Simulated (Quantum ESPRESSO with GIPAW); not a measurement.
# Be3N2: how strain moves the 15N line

GIPAW runs (PBEsol, plane-wave PAW from pslibrary 1.0.0 recipes, cutoffs 55 and 340 Ry, one 9×9×3 mesh for all shielding runs; Quantum ESPRESSO with GIPAW, a patched development version; no spin-orbit coupling, no macroscopic shape term) on Be3N2, space group P6_3/mmc before straining. The cell below is strained in the basal plane, with the c axis held, and the atoms are relaxed in pw.x at each strain, zero included.

```xyz
10
Lattice="2.8417 0.0000 0.0000 -1.4208 2.4610 0.0000 0.0000 0.0000 9.7468" Properties=species:S:1:pos:R:3 pbc="T T T"
N     1.4208    0.8203    7.3101
N     0.0000    1.6406    2.4367
N     0.0000    0.0000    4.8734
N     0.0000    0.0000    0.0000
Be    0.0000    0.0000    7.3101
Be    0.0000    0.0000    2.4367
Be    0.0000    1.6406    4.1099
Be    1.4208    0.8203    8.9833
Be    1.4208    0.8203    5.6369
Be    0.0000    1.6406    0.7635
```

The cell is a computed entry of the Materials Project; it need not be the form that is stable at ambient conditions.

The bonds are those of N(2) (atom 3; bound to Be6). One row is withheld.

```csv
strain (%),mean bond (Å),σ_iso N(1) (ppm),σ_iso N(2) (ppm),σ_iso Be(1) (ppm),σ_iso Be(2) (ppm),span N(2) (ppm)
-2,1.7799,147.03,215.62,82.814,91.494,30.1
-1.5,1.7873,147.22,213.98,83.166,91.452,28.0
-1,1.7947,?,?,?,?,?
0,1.8096,147.51,208.76,84.183,91.326,21.6
+0.5,1.8170,147.51,206.90,84.510,91.284,19.6
+1,1.8245,147.45,204.99,84.830,91.242,17.6
+2,1.8396,147.21,200.95,85.461,91.158,13.5
```

**Task.** Fit σ_iso of N(2) against strain, judge whether a straight line is enough, and predict the withheld row at -1 %.

1. With n = 6: Σx = 0.000, Σy = 1251.20, Σx² = 11.5000, Σxy = -41.870.

2. Slope b = (nΣxy − ΣxΣy)/(nΣx² − (Σx)²) = -3.64 ppm per %, intercept a = (Σy − bΣx)/n = 208.53 ppm.

3. Residuals (run less line), in the order of the table: -0.20, -0.01, +0.23, +0.19, +0.10, -0.30 ppm. They bend in one sense; the largest is 2.1 % of the range of σ, so a quadratic term is needed: σ = 208.76 − 3.664 x − 0.120 x², with residuals of 0.01 ppm or less.

4. At -1 % (inside the fitted range) the line gives 212.17 ppm and the parabola 212.31 ppm.

5. The run gives:

```
strain (%)  mean bond (Å)  σ_iso N(1) (ppm)  σ_iso N(2) (ppm)  σ_iso Be(1) (ppm)  σ_iso Be(2) (ppm)  span N(2) (ppm)
        -1         1.7947            147.37            212.30             83.511             91.410             25.8
```

Prediction less run: the line misses by -0.13 ppm, the parabola by +0.01 ppm. By the parabola, a strain of +1 % changes σ of N(2) by -3.78 ppm and one of −1 % by +3.54 ppm; the mean slope is -3.64 ppm per %, or 2.4 ppm for 0.01 Å of mean bond length. The shift moves the opposite way, scaled by the slope of a reference line. Over the table σ of N(1) goes from 147.03 to 147.21 ppm, not steadily. Over the table σ of Be(1) goes from 82.81 to 85.46 ppm. Over the table σ of Be(2) goes from 91.49 to 91.16 ppm. Zero strain is the database's lattice with relaxed atoms, not this functional's rest cell, and neither cutoff nor mesh was tested for the slopes. The omitted shape term, common to all sites, changes with strain too. This build of gipaw.x prints that it is not audited and that its numbers are no references by themselves. The relaxations ran on cheaper settings and stop at small residual forces, which adds noise that small residuals can't be told from. pw.x warned of eigenvalues not converged in some cycles of these runs, which then met the threshold.

Wall times in the study that this comes from, which may hold more runs than are used here (PBEsol, Be3N2, 10 atoms, k-mesh 9×9×3, cutoff 55 Ry), all on 4 MPI ranks of Arm Neoverse V2, shared host:

| program | run | runs | wall time |
| --- | --- | --- | --- |
| Quantum ESPRESSO's pw.x | SCF | 7 | 26 to 32 s each |
| Quantum ESPRESSO's gipaw.x | NMR shieldings | 7 | 2.2 to 2.4 min each |

Each time is that of one step. Some steps read the files of earlier runs, which need not all be listed here.

[Banner, clock, file and message-heading lines were taken out of the pw.x and gipaw.x logs.]

[Logs are printed without paths, hosts, clocks, repeated set-up lines and the standing remarks that a program may print on its own settings, such as how far it seeks lower states.]

[Hosts, paths, dates, database ids (printed as entryN), source tags and the programs' standing remarks are cut or masked in the printed files.]

[This study's Quantum ESPRESSO runs used a patched development version (8.0dev).]
